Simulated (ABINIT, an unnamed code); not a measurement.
# GaP (F-43m): bands and cutoff in G0W0 with ABINIT, part 2 of 2

What does each rung of G0W0 on GaP (F-43m) buy?

ABINIT 10.8.3.22 (patched build); PBE and many-body steps on it, plane waves. Known limits of the many-body steps: not at the basis limit; exchange with frozen shells missing; no spin-orbit coupling; coarse k mesh.

So far. Step 3 (Screening, 4×4×4 mesh, 20 bands, screening to 62.6 eV): Local fields lower ε∞ by 8 %. On a Γ-centred mesh this coarse the value itself is usually too large, while a short band sum pulls it down. Step 4 (20 bands, 62.6 eV): The gap on the mesh goes from 1.65 eV to 1.98 eV, a correction of +0.33 eV.

## (6) 46 bands, 114.3 eV

This step: G0W0 on PBE, plane waves, norm-conserving pseudopotentials.

Contents of run.abi:

```
acell 3*1.0 Angstrom
rprim 
  0.000000000000 2.725250000000 2.725250000000
  2.725250000000 0.000000000000 2.725250000000
  2.725250000000 2.725250000000 0.000000000000
ntypat 2
znucl 31 15
natom 2
typat 1 2
xred 
  0.000000000000 0.000000000000 0.000000000000
  0.250000000000 0.250000000000 0.250000000000
pp_dirpath "pseudos"
pseudos "Ga.upf, P.upf"
ecut 36
ngkpt 4 4 4
nshiftk 1
shiftk 0 0 0
kptopt 1
chksymbreak 0
istwfk *1
occopt 1
irdwfk 1
optdriver 4
nband 46
gwcalctyp 0
ecutsigx 36
symsigma 1
nkptgw 2
kptgw 
  0.0000000000 0.0000000000 0.0000000000
  0.5000000000 0.5000000000 0.0000000000
bdgw 
  7 13
  8 11
ecuteps 4.2
irdscr 1
ppmodel 1
indata_prefix "in"
outdata_prefix "out"
tmpdata_prefix "tmp"
```

Started as:

```sh
> abinit run.abi > log
```

Numbers of over 12 decimals in the logs are rounded to 6 here.

What it wrote:

```text
.Version 10.8.3.22 of ABINIT. v10.8.2 released Aug 2026.

 Symmetries : space group F-4 3 m (#216); Bravais cF (face-center cubic)
[... echo of the input left out ...]
== DATASET  1 ==================================================================
-   mpi_nproc: 1, omp_nthreads: -1 (-1 if OMP is not activated)

--- !DatasetInfo
iteration_state: {dtset: 1, }
dimensions: {natom: 2, nkpt: 8, mband: 46, nsppol: 1, nspinor: 1, nspden: 1, mpw: 2832, }
cutoff_energies: {ecut:  36.0, pawecutdg:  -1.0, }
electrons: {nelect:   1.80000000E+01, charge:   0.00000000E+00, occopt:   1.00000000E+00, tsmear:   1.00000000E-02, }

 SIGMA: Calculation of the GW corrections

 Based on a program developped by R.W. Godby, V. Olevano, G. Onida, and L. Reining.
 Incorporated in ABINIT by V. Olevano, G.-M. Rignanese, and M. Torrent.
.Using double precision arithmetic ; gwpc =  8

[... cell and pseudopotentials left out ...]
--------------------------------------------------------------------------------

 ==== K-mesh for the wavefunctions ====
 Number of points in the irreducible wedge :     8
[... list of points left out ...]
 Together with 24 symmetry operations and time-reversal symmetry
 yields    64 points in the full Brillouin Zone.

 ==== Q-mesh for screening function ====
 Number of points in the irreducible wedge :     8
[... list of points left out ...]
 Together with 24 symmetry operations and time-reversal symmetry
 yields    64 points in the full Brillouin Zone.

 vcoul_init : cutoff-mode = AUXILIARY_FUNCTION
 q-points for optical limit:   1
     1)      0.000010    0.000020    0.000030
 setmesh: FFT mesh size selected  =    40x   40x   40
          total number of points  =        64000

 Number of electrons calculated from density =   18.0000; Expected =   18.0000
[...]
number of omega for Sigma on real axis              0
 max omega for Sigma on real axis  [eV]           0.00
 zcut for avoiding poles [eV]                     0.10

 EPSILON^-1 parameters (SCR file):
 dimension of the eps^-1 matrix on file            113
 dimension of the eps^-1 matrix used               113
 number of plane-waves for wavefunctions          2741
 number of bands                                    46
 number of q-points in IBZ                           8
 number of frequencies                               2
 number of real frequencies                          1
 number of imag frequencies                          1

 matrix elements of self-energy operator (all in [eV])

 Perturbative Calculation

--- !SelfEnergy_ee
iteration_state: {dtset: 1, }
kpoint     : [   0.000,    0.000,    0.000, ]
spin       : 1
KS_gap     :    1.817
QP_gap     :    2.366
Delta_QP_KS:    0.549
data: !SigmaeeData |
     Band     E0 <VxcDFT>   SigX SigC(E0)      Z dSigC/dE  Sig(E)    E-E0       E
        7   4.357 -12.838 -14.651   1.597   0.783  -0.278 -13.007  -0.169   4.188
        8   4.357 -12.838 -14.651   1.597   0.783  -0.278 -13.007  -0.169   4.188
        9   4.357 -12.838 -14.651   1.597   0.783  -0.278 -13.007  -0.169   4.188
[...]
--- !SelfEnergy_ee
iteration_state: {dtset: 1, }
kpoint     : [   0.500,    0.500,    0.000, ]
spin       : 1
KS_gap     :    4.335
QP_gap     :    5.093
Delta_QP_KS:    0.758
data: !SigmaeeData |
     Band     E0 <VxcDFT>   SigX SigC(E0)      Z dSigC/dE  Sig(E)    E-E0       E
[...]
10   6.010  -9.355  -5.501  -3.615   0.807  -0.239  -9.162   0.193   6.203
       11   6.179 -10.511  -6.390  -3.667   0.800  -0.250 -10.147   0.363   6.543

== END DATASET(S) ==============================================================
================================================================================

 -outvars: echo values of variables after computation  --------
           etotal      0.0000000000E+00
            nband          46
             nkpt           8
          spgroup         216
 [... the other variables as echoed above ...]

 Calculation completed.
```

Numbers from this step:

- G0W0 gap on the points computed: 2.015 eV
- starting gap on the mesh: 1.653 eV
- k of the valence top: 0, 0, 0
- k of the conduction bottom: 0.5, 0.5, 0
- Z at the valence top: 0.783
- Z at the conduction bottom: 0.807
- least direct G0W0 gap on the computed points: 2.366 eV

Against G0W0 in ABINIT (4×4×4 mesh, 20 bands, screening to 62.6 eV, Godby-Needs plasmon pole), the gap moves by +0.036 eV.

## (7) Screening, 4×4×4 mesh, 100 bands, screening to 176.9 eV

This step: RPA screening on PBE, plane waves, norm-conserving pseudopotentials.

Edit run.abi of step 6 so:

```diff
@@ -23,17 +23,8 @@
 irdwfk 1
-optdriver 4
-nband 46
-gwcalctyp 0
-ecutsigx 36
-symsigma 1
-nkptgw 2
-kptgw 
-  0.0000000000 0.0000000000 0.0000000000
-  0.5000000000 0.5000000000 0.0000000000
-bdgw 
-  7 13
-  8 11
-ecuteps 4.2
-irdscr 1
-ppmodel 1
+optdriver 3
+nband 100
+ecuteps 6.5
+inclvkb 2
+awtr 1
+symchi 1
 indata_prefix "in"
```

Started as:

```sh
> abinit run.abi > log
```

What it wrote:

```text
.Version 10.8.3.22 of ABINIT. v10.8.2 released Aug 2026.

 Symmetries : space group F-4 3 m (#216); Bravais cF (face-center cubic)
[... echo of the input left out ...]
== DATASET  1 ==================================================================
-   mpi_nproc: 1, omp_nthreads: -1 (-1 if OMP is not activated)

--- !DatasetInfo
iteration_state: {dtset: 1, }
dimensions: {natom: 2, nkpt: 8, mband: 100, nsppol: 1, nspinor: 1, nspden: 1, mpw: 2832, }
cutoff_energies: {ecut:  36.0, pawecutdg:  -1.0, }
[...]
--------------------------------------------------------------------------------
[... chi0 elements left out ...]
 For q-point:  0.000010 0.000020 0.000030
  dielectric constant =  18.0379
  dielectric constant without local fields =  19.5794

  Average fulfillment of the sum rule on Im[epsilon] for q-point    1 :     65.95  [%]
[... wings left out ...]
  q-point number  2        q = ( 0.250000, 0.000000, 0.000000) [r.l.u.]
--------------------------------------------------------------------------------
[... chi0 elements left out ...]
  Average fulfillment of the sum rule on Im[epsilon] for q-point    2 :     79.31  [%]

 [... 6 further q-points ...]
```

This step gave:

```yaml
eps_infinity_with_local_fields_on_this_mesh_along_the_program_s_q_direction: 18.04
the_same_without_local_fields: 19.58
plasma_frequency: 24.76 eV
plane_waves_in_the_screening_matrix: 181
```

## (8) 100 bands, 176.9 eV

This step: G0W0 on PBE, plane waves, norm-conserving pseudopotentials.

Edit run.abi of step 7 so:

```diff
@@ -23,8 +23,17 @@
 irdwfk 1
-optdriver 3
+optdriver 4
 nband 100
+gwcalctyp 0
+ecutsigx 36
+symsigma 1
+nkptgw 2
+kptgw 
+  0.0000000000 0.0000000000 0.0000000000
+  0.5000000000 0.5000000000 0.0000000000
+bdgw 
+  7 13
+  8 11
 ecuteps 6.5
-inclvkb 2
-awtr 1
-symchi 1
+irdscr 1
+ppmodel 1
 indata_prefix "in"
```

Started as:

```sh
> abinit run.abi > log
```

What it wrote:

```text
.Version 10.8.3.22 of ABINIT. v10.8.2 released Aug 2026.

 Symmetries : space group F-4 3 m (#216); Bravais cF (face-center cubic)
[... echo of the input left out ...]
== DATASET  1 ==================================================================
-   mpi_nproc: 1, omp_nthreads: -1 (-1 if OMP is not activated)

--- !DatasetInfo
iteration_state: {dtset: 1, }
dimensions: {natom: 2, nkpt: 8, mband: 100, nsppol: 1, nspinor: 1, nspden: 1, mpw: 2832, }
cutoff_energies: {ecut:  36.0, pawecutdg:  -1.0, }
[...]
Band     E0 <VxcDFT>   SigX SigC(E0)      Z dSigC/dE  Sig(E)    E-E0       E
[...]
10   6.010  -9.355  -5.501  -3.853   0.807  -0.239  -9.354   0.000   6.010
       11   6.179 -10.511  -6.390  -3.965   0.799  -0.252 -10.386   0.125   6.304

== END DATASET(S) ==============================================================
================================================================================

 -outvars: echo values of variables after computation  --------
           etotal      0.0000000000E+00
            nband         100
             nkpt           8
          spgroup         216
 [... the other variables as echoed above ...]

 Calculation completed.
```

Numbers from this step:

* G0W0 gap on the points computed: 2.114 eV
* starting gap on the mesh: 1.653 eV
* k of the valence top: 0, 0, 0
* k of the conduction bottom: 0.5, 0.5, 0
* least direct G0W0 gap on the computed points: 2.335 eV

Against G0W0 in ABINIT (4×4×4 mesh, 46 bands, screening to 114.3 eV, Godby-Needs plasmon pole), the gap moves by +0.099 eV.

## (9) The runs together

```csv
run,mesh,bands,screening cutoff (eV),DFT gap (eV),gap on the mesh (eV),direct (eV),ε∞ used
"20 bands, 62.6 eV",4×4×4,20,62.6,1.653,1.979,2.444,17.88
"46 bands, 114.3 eV",4×4×4,46,114.3,1.653,2.015,2.366,17.98
"100 bands, 176.9 eV",4×4×4,100,176.9,1.653,2.114,2.335,18.04
```

## (10) Summary of results

```json
{
  "20 bands, 62.6 eV": "1.979 eV",
  "46 bands, 114.3 eV": "2.015 eV",
  "100 bands, 176.9 eV": "2.114 eV",
  "known limits": "not at the basis limit; exchange with frozen shells missing; no spin-orbit coupling; coarse k mesh"
}
```

What this shows: From the first rung to the last the gap moves by +0.13 eV. The steps are not yet shrinking, so no limit is drawn. In the G0W0 runs levels were corrected at 2 k points alone, so a gap called «on the mesh» is the least over those, and an edge elsewhere would be missed. A denser mesh or path gives a starting gap of 1.59 eV: the GW mesh misses a band edge, so its gaps are not the fundamental one. The 4×4×4 mesh is coarse for this cell, which bears on the long-range parts of exchange and screening. The norm-conserving file of at least one element keeps a d shell over frozen s and p shells of the same row. Exchange with those shells is missing from the self-energy, an error of 0.3 to 0.9 eV in cases checked, whose sign depends on which edge lies on those atoms. The many-body steps are scalar-relativistic: spin-orbit coupling is not in them.

[Paths, hosts, dates, memory and timing lines, banners, echoed tables and standing remarks are left out of the program output.]

[Logs are printed without paths, hosts, clocks, repeated set-up lines and the standing remarks that a program may print on its own settings, such as how far it seeks lower states.]

[Runs of the session that timed out or met a known fault of the program may be left out.]

[Hosts, paths, dates, database ids (printed as entryN), source tags and the programs' standing remarks are cut or masked in the printed files.]

[G0W0 gaps are taken among the corrected bands and points alone; a level outside them can change the order at an edge.]

[Where the unnamed code stands beside ABINIT at settings called matched, ABINIT's density can come from a denser mesh and the files from another edition; pairs whose starting gaps differed by over 0.03 eV were left out, so agreement reads better than it is.]
